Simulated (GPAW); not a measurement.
Two runs on BaF2 (Frankdicksonite).

```xyz
3
Lattice="0.0000 3.1001 3.1001 3.1000 0.0000 3.1000 3.1001 3.1001 0.0000" Properties=species:S:1:pos:R:3 pbc="T T T"
Ba    0.0000    0.0000    0.0000
F     1.5500    1.5500    1.5500
F     4.6501    4.6501    4.6501
```

The cell and positions come from the Crystallography Open Database and are kept as given unless a step says otherwise. Spin-orbit coupling is left out unless a run names it.

The first (GPAW, G0W0 on PBE, PAW, 4×4×4 mesh, 248 bands, screening to 150 eV, Godby-Needs plasmon pole) moved the gap on the mesh from 6.78 eV to 9.41 eV.

Q: What gap does the second give (GPAW, G0W0 with rALDA vertex on PBE, PAW, 4×4×4 mesh, 115 bands, screening to 90 eV, Godby-Needs plasmon pole)?

9.59 eV, that is +0.18 eV from the first. 

These stock PAW sets were not made for GW.

In the G0W0 with rALDA vertex run levels were corrected at 2 k points alone, so a gap called «on the mesh» is the least over those, and an edge elsewhere would be missed.

Wall times in the study that this comes from, which may hold more runs than are used here (GPAW, PBE, BaF2, 3 atoms, k-mesh 4×4×4, cutoff 600 eV), all on 4 MPI ranks of Arm Neoverse V2, shared host:

| run | bands | screening cutoff | frequencies | wall time |
| --- | --- | --- | --- | --- |
| states at fixed density | 258 | – | – | 18 s |
| GW | 248 | 150 eV | plasmon pole | 7.6 min |
| GW | 115 | 90 eV | plasmon pole | 76 s |

Each time is that of one step. Some steps read the files of earlier runs, which need not all be listed here.

[Paths, hosts, dates, memory and timing lines, banners, echoed tables and standing remarks are left out of the program output.]

[Logs are printed without paths, hosts, clocks, repeated set-up lines and the standing remarks that a program may print on its own settings, such as how far it seeks lower states.]

[Runs of the session that timed out or met a known fault of the program may be left out.]

[Hosts, paths, dates, database ids (printed as entryN), source tags and the programs' standing remarks are cut or masked in the printed files.]
